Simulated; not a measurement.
# Charge state −1 of Sc_Sr in SrO (Fm-3m), part 2 of 2

One charge state (−1) of a substitutional impurity in SrO (Fm-3m), run in a cell of 54 host atoms with 1 Sr taken out and 1 Sc put in.

Plane-wave PAW DFT, r2SCAN; relaxation and single points of a defect supercell at fixed charge in a uniform background.

So far: Set-up; Relaxing the atoms, r2SCAN.

### Step 3. Single point

Level of this step: plane-wave PAW DFT, r2SCAN; single point of a charged defect supercell on the structure relaxed with r2SCAN; PAW set soft_1.

The relaxed structure is kept and the sampling changed to a 2×2×2 shifted mesh. This run also reports how far each state near the gap is spread.

The sampling is now a 2×2×2 shifted mesh.

The input, qm1.point/input.yaml:

```yaml
crystal:
  checkpoint: "../qm1.relax.run"
  host: checkpoint
total_charge: -1
basis:
  ecutwfc: 500
  xc_grid: 2
hamiltonian:
  xc: r2scan
  pseudopotentials: { kind: paw, paw: { folder: soft_1 } }
kpoints:
  mp_grid: { grid: [2, 2, 2], shift: [0.5, 0.5, 0.5] }
scf:
  occupations: { method: fermi_dirac, width: 0.01 }
  max_iter: 100
output:
  forces: true
  eigenvalues: true
  charged_corrections:
    epsilon: 3.86
    static_epsilon: 21.43
    defect_position: [0.5, 0.5, 0.5]
  eigenstates: { localisation: true }
  populations: true
  band_densities: [{ bands: [v1, v1] }, { bands: [c1, c1] }]
  write_density: true
  write_potential: true
  volumetric_format: npy
  elf: true
checkpoint:
  read: "../qm1.relax.run"
  write: "../qm1.point.run"
  compress: false
  write_wavefunctions: false
  write_every: 100000
```

The run is started by

```bash
$ dft run input.yaml --threads 4 --pin off --max-ram 15073MiB --backend cpu --events-out ev --progress --plain --runs-dir out
```

Numbers of over 12 decimals in the logs are rounded to 6 here.

What it wrote:

```text
[...]
crystal.checkpoint: the structure is that of <dir>, a `relax` run, at its step 12: its result, under r2scan at a charge of -1 e; 54 atoms read, 0 with a starting moment; crystal.structure_sha256 for this input is
[...]
Crystal: 54 atoms, lattice volume = 927.516 Å³
Basis set: ecut = 500 eV, 23505 PW (Γ), exchange–correlation on 160×160×160 points (8 copies of the dense FFT grid, shifted against one another)
Bands: 271, of which v1, the nominal top of the filled ones, is band 217 counted from 1 (216 counted from 0)
Symmetry: 1 space group operations
[...]
k-points: 4 of 8 (time reversal used)
[...]
Stability of the state it starts from, as read at its close in the unpolarized treatment: not read negative (Ritz values of 1 − χ₀K, real part plus size of imaginary part, from 1.0 to 1.6, by its mixing steps under no symmetry)
[...]
SCF iter   8: F=-110004.264879 eV  HF=-110004.264879 eV  |F-HF|=3.32e-8  |Δ(HF+E_count)|=   9.46e-9  Δρ=2.72e-6  dr2=6.01e-8  dr2_τ=7.10e-9  ethr=2.30e-11  ⟨swp⟩=21.5  Hψ=10524  notcnv=0
SCF 1 converged in 8 iterations: F = -110004.264879 eV  dr2 = 6.01e-8
[...]
SCF converged after 8 iterations
Free energy (F): -110004.264879 eV
[...]
Internal energy: -110004.262385 eV  (E = F + TS)
E sigma→0 (E₀):  -110004.263632 eV
Entropy (-TS):   -0.002494 eV (-0.046 meV/atom)
Fermi energy:    11.574862 eV
[...]
--- Forces (eV/Å), atoms counted from 1 ---
  atom   1  Sr    -0.00973487    -0.00777184    -0.01279300
  atom   2  O      0.00190455    -0.00167904    -0.00001338
  [... 6 atoms left out ...]
  atom   9  Sr    -0.06459521     0.09008407    -0.08553463
  [... 5 atoms left out ...]
  atom  15  Sr     0.02098612    -0.02094488    -0.01165506
  [... 11 atoms left out ...]
  atom  27  Sc     0.00024238    -0.00098795     0.00285765
  [... 2 atoms left out ...]
  atom  30  O     -0.03516918     0.05609606     0.01620299
  atom  31  Sr    -0.01766437    -0.01054499     0.01915890
  [... 2 atoms left out ...]
  atom  34  O      0.06178112     0.00033535    -0.02551869
  [... 1 atom left out ...]
  atom  36  O     -0.01290588    -0.06114135     0.03533162
  [... 9 atoms left out ...]
  atom  46  O      0.00401954    -0.01601309     0.04724069
  [... 1 atom left out ...]
  atom  48  O      0.01329267     0.00078251    -0.05626187
  [... 3 atoms left out ...]
  atom  52  O     -0.04630787     0.02488126    -0.01288981
  [... 2 atoms left out ...]
  max |Σ_I F_I| component: 7.92e-3 eV/Å
--- Charged-cell corrections in eV (Makov–Payne, q = -1.000 e, ε = 3.860 of the electrons, 21.430 with the ions) ---
[...]
E_corr1          = +0.552417  (monopole, q²α_M/2εL)
  F Makov-Payne    = n/a  (the rows are of the electrons' constant alone; dft place-levels tells what screens the charge)
[...]
--- Band table (eV) ---
[...]
[... further k-points left out ...]
--- Löwdin populations: 54 sites ---
  site symbol       q [e]
     0     Sr      8.3321
     1      O      7.3634
  [... 6 atoms left out ...]
     8     Sr      8.3282
  [... 5 atoms left out ...]
    14     Sr      8.3292
  [... 11 atoms left out ...]
    26     Sc      9.9468
  [... 2 atoms left out ...]
    29      O      7.2393
    30     Sr      8.3265
  [... 2 atoms left out ...]
    33      O      7.2372
  [... 1 atom left out ...]
    35      O      7.2391
  [... 9 atoms left out ...]
    45      O      7.2373
  [... 1 atom left out ...]
    47      O      7.2365
  [... 3 atoms left out ...]
    51      O      7.2389
  [... 2 atoms left out ...]
  spilling = 0.021216 (of n_electrons = 434.000000)
--- Band densities, each state counted as filled ---
  window                                       electrons  max residual (eV)  cut levels
  bands: [v1, v1]                               2.000000             3.1e-9           0
  bands: [c1, c1]                               2.000000             2.1e-4           0
```

Elapsed: 54 s, on 4 threads of Intel Xeon 6975P-C (Granite Rapids), shared host; peak memory 5.8 GiB.

Under r2SCAN at a 2×2×2 shifted mesh the largest force component on this structure is 0.11 eV/Å, so it isn't at rest in these settings.

From eigenstates.tsv, first k-point; energies on the run's zero. The participation number counts the atoms that a state is spread over, of 54; bands count from 0.

```csv
spin,band,energy (eV),occupation,participation,largest share on,share
both,211,7.257,2.00,18.8,O28,0.11
both,212,7.260,2.00,20.1,O26,0.08
both,213,7.268,2.00,18.9,O28,0.11
both,214,7.349,2.00,23.2,O54,0.07
both,215,7.354,2.00,22.8,O54,0.07
both,216,11.549,1.86,41.6,Sc27,0.07
both,217,11.601,0.14,40.3,Sc27,0.08
both,218,11.657,0.00,38.4,Sc27,0.09
both,219,12.102,0.00,50.2,Sc27,0.04
both,220,12.109,0.00,44.7,Sc27,0.06
both,221,12.115,0.00,50.5,Sc27,0.03
```

Under r2SCAN at the first k-point of a 2×2×2 shifted mesh, the highest filled state is spread over 42 of 54 atoms, and the lowest empty one, 0.05 eV above it, is spread over 40 of 54 atoms.

Valence electrons by atom (Löwdin), nearest atoms first, with the excess over far atoms of the same element, which can also hold differences between inequivalent host sites (the log counts sites from 0):

```csv
atom,distance from the centre (Å),electrons,excess
Sc27,0.01,9.947,-
O34,2.27,7.237,-0.135
O46,2.28,7.237,-0.135
O48,2.28,7.236,-0.135
O36,2.28,7.239,-0.133
O52,2.29,7.239,-0.133
O30,2.29,7.239,-0.133
Sr15,3.61,8.329,-0.002
```

Smooth density of the highest filled band in the ac plane at fractional y = 0.500, through the centre, with atoms of Sr and Sc within 0.45 Å of it.

Values in Å⁻³, 13 rows by 16 columns, each cell a mean:
```
0.002 0.002 0.002 0.002 0.002 0.002 0.002 0.002 0.002 0.002 0.002 0.002 0.004 0.003 0.002 0.002
0.002 0.003 0.002 0.003 0.002 0.002 0.004 0.002 0.002 0.002 0.002 0.002 0.002 0.002 0.003 0.002
0.002 0.002 0.002 0.003 0.003 0.002 0.002 0.003 0.002 0.003 0.002 0.002 0.003 0.002 0.003 0.002
0.002 0.002 0.002 0.003 0.002 0.002 0.002 0.002 0.003 0.003 0.003 0.003 0.002 0.003 0.003 0.002
0.002 0.002 0.002 0.002 0.002 0.002 0.003 0.004 0.002 0.001 0.001 0.003 0.003 0.002 0.002 0.002
0.002 0.003 0.003 0.003 0.002 0.003 0.010 0.027 0.015 0.003 0.001 0.002 0.004 0.003 0.002 0.002
0.002 0.003 0.001 0.003 0.003 0.002 0.007 0.035 0.050 0.016 0.003 0.002 0.004 0.001 0.002 0.002
0.002 0.002 0.003 0.003 0.003 0.001 0.001 0.005 0.018 0.011 0.004 0.002 0.002 0.003 0.004 0.002
0.002 0.002 0.002 0.002 0.003 0.002 0.001 0.001 0.002 0.003 0.002 0.001 0.001 0.003 0.004 0.003
0.003 0.003 0.003 0.003 0.003 0.003 0.003 0.003 0.003 0.001 0.001 0.002 0.004 0.004 0.005 0.004
0.003 0.003 0.001 0.002 0.003 0.002 0.004 0.003 0.002 0.003 0.002 0.003 0.004 0.002 0.004 0.003
0.002 0.002 0.003 0.003 0.003 0.002 0.002 0.002 0.002 0.004 0.004 0.004 0.005 0.003 0.003 0.002
0.002 0.002 0.002 0.002 0.002 0.002 0.002 0.002 0.002 0.002 0.002 0.004 0.004 0.002 0.002 0.002
```
Columns run along a (10.9 Å), rows up along c (10.9 Å). Atoms in or near the plane, at fractional coordinates: Sr at (0.17, 0.17), Sr at (0.17, 0.50), Sr at (0.17, 0.83), Sr at (0.50, 0.17), Sc at (0.50, 0.50), Sr at (0.50, 0.83), Sr at (0.83, 0.17), Sr at (0.83, 0.50), Sr at (0.83, 0.84).

Smooth density of the lowest empty band in the ac plane at fractional y = 0.500, through the centre, with atoms of Sr and Sc within 0.45 Å of it.

Ten steps, logarithmic in the rise over the least value, from '0' (0.00 Å⁻³) to '9' (0.11 Å⁻³), each cell a mean:
```
1111112222211111111111222211111
1122122222222112221111222221111
1112123322233312221111222122111
1112002322222320122111222002211
2223311221111232133221122111222
2223322321111123323322222232222
2222221221111222211222222222212
1222221111222322100122222111111
1123221112233443200012232211111
1123321112345676310001233321111
1112333222346898621000123322211
1222003322235899975321233102221
1122211221112468997532233201221
1112233321000026886532222233211
1111122321100013565432111223321
1111112222210012333322111123322
2112211222221011222211111223332
2222222222233222221111232233332
2222222222223323321111233233332
2222001221122320222222222002222
1112111222111221023322233201211
1111222222111222213333333322221
1111122221111122211222332221221
1111112221111111111112222211111
```
Columns run along a (10.9 Å), rows up along c (10.9 Å). Atoms in or near the plane, at fractional coordinates: Sr at (0.17, 0.17), Sr at (0.17, 0.50), Sr at (0.17, 0.83), Sr at (0.50, 0.17), Sc at (0.50, 0.50), Sr at (0.50, 0.83), Sr at (0.83, 0.17), Sr at (0.83, 0.50), Sr at (0.83, 0.84).

Electrostatic potential energy in the ac plane at fractional y = 0.500, through the centre, with atoms of Sr and Sc within 0.45 Å of it. With pseudopotentials it is smooth inside the atoms' cores, unlike the true potential.

Values in eV, 13 rows by 16 columns, each cell a mean:
```
   9    4    3    9   11   10    5    2    7   11   11    6    0    4   10   11
   8  -20  -92  -37    7    9   -5  -81  -61    2   10    3  -58  -91  -12    9
  10   -1  -81  -95   -6   10    6  -53 -112  -23    8    9  -20 -101  -53    4
  11   11    4   -5    3   10   12    8   -3    0    8   11   10    2   -1    7
  10    7    7   10   11   11    9    9   11   11   11    9    7    9   11   11
   8  -14  -54  -12   10   11   -1  -22  -11    8   11    3  -36  -40    3   11
   9  -10 -112  -99   -3   11    4  -32  -45   -9   10    7  -49 -133  -47    6
  11    9   -7  -26   -1   10   11    4  -11   -4    9   11    5  -21  -18    5
  10   10   10    9    9   10   10   10   10   10   11   11   10    9    9   10
   7   -7  -17    4   11   10    1  -20   -4   10   11    4  -17  -12    7   11
   8  -25 -126  -68    4   10   -2  -97 -110  -10    9    4  -65 -127  -31    8
  11    5  -38  -57   -3   10    9  -14  -63  -18    7   10   -3  -55  -34    4
  11   11    9    6    7   10   11   10    7    6    9   11   10    8    6    9
```
Columns run along a (10.9 Å; values clipped at the 3rd and 97th percentile), rows up along c (10.9 Å). Atoms in or near the plane, at fractional coordinates: Sr at (0.17, 0.17), Sr at (0.17, 0.50), Sr at (0.17, 0.83), Sr at (0.50, 0.17), Sc at (0.50, 0.50), Sr at (0.50, 0.83), Sr at (0.83, 0.17), Sr at (0.83, 0.50), Sr at (0.83, 0.84).

From the caveats of place-levels on the r2SCAN run of this state at a 2×2×2 shifted mesh, each cut to its opening words:

- charge −1: it parts from the run at its places by a charge that spreads by about 4.3 Å along one vector (1.5 Å or more is wide), by its potential at epsilon 3.86, taken [...]
- charge −1: a band-filling correction moves a carrier to the host's band edge, which changes its energy by -0.314 eV
- charge −1: its alignment with the host at atomic sites is doubtful: the cell is too small to show whether the defect's potential has decayed: take a larger one
- charge −1: the host's ions (past the first shell or, of a walk that freed a part, those that it held) aren't shown at rest: they stand up to 0.039 Å off their sites, 0.63 [...]

### Step 4. Summary of results

```json
{
 "charge": "−1",
 "total moment": "none, the run has no spin polarisation",
 "energy gained in the first finished relaxation of this state as set up": "1.30 eV, from the randomly displaced start",
 "largest displacement from the ideal sites": "0.30 Å",
 "neighbours of Sc27": "O 2.28, O 2.28, O 2.28, O 2.29, O 2.29, O 2.29 Å",
 "move of Sc27 off its site": "0.00 Å",
 "highest filled state at the first k-point": "spread over 42 of 54 atoms",
 "lowest empty state at the first k-point": "0.05 eV above it, spread over 40 of 54 atoms"
}
```

At charge −1 the cell relaxes by 1.30 eV from its start (a figure that depends in part on that start) in its first finished relaxation; after the last one (r2SCAN) atoms stand up to 0.30 Å from the ideal sites; at the first k-point the highest filled state is spread over 42 of 54 atoms and the lowest empty one lies 0.05 eV above it. place-levels (r2SCAN) holds charge −1 at 0 μB (lowest) and 2 μB (0.30 eV over the lowest), and puts (0/−1) at 3.85 eV (with band filling) above the valence top, with a gap of 3.80 eV. The energy fell by 1.295 eV from the randomly displaced start; against the sites as typed, O48 ends farthest off, by 0.30 Å, once the mean shift is taken out. Against a neutral run at the same places, place-levels reads the difference in charge as wide (4.32 Å where it is widest against the cell, wide from 1.55 Å); the carrier so read can be that of either run. Under r2SCAN at a 2×2×2 shifted mesh, the place-levels run that reads this state adds a band-filling term of -0.31 eV, which it does where it finds carriers beyond a band edge of the host. Keep in mind: r2SCAN makes the gap too small and tends to spread out bound carriers; force components of up to 0.11 eV/Å remain in a run at the final settings.

[Logs are printed without paths, hosts, clocks, repeated set-up lines and the standing remarks that a program may print on its own settings, such as how far it seeks lower states.]

[Hosts, paths, dates, database ids (printed as entryN), source tags and the programs' standing remarks are cut or masked in the printed files.]

[A defect's name tells the site on which it was built; relaxed atoms can leave that site.]

[For some hosts the program warned that the k-mesh of the response run may be too coarse for force constants and the static dielectric constant; such warnings are not shown here.]
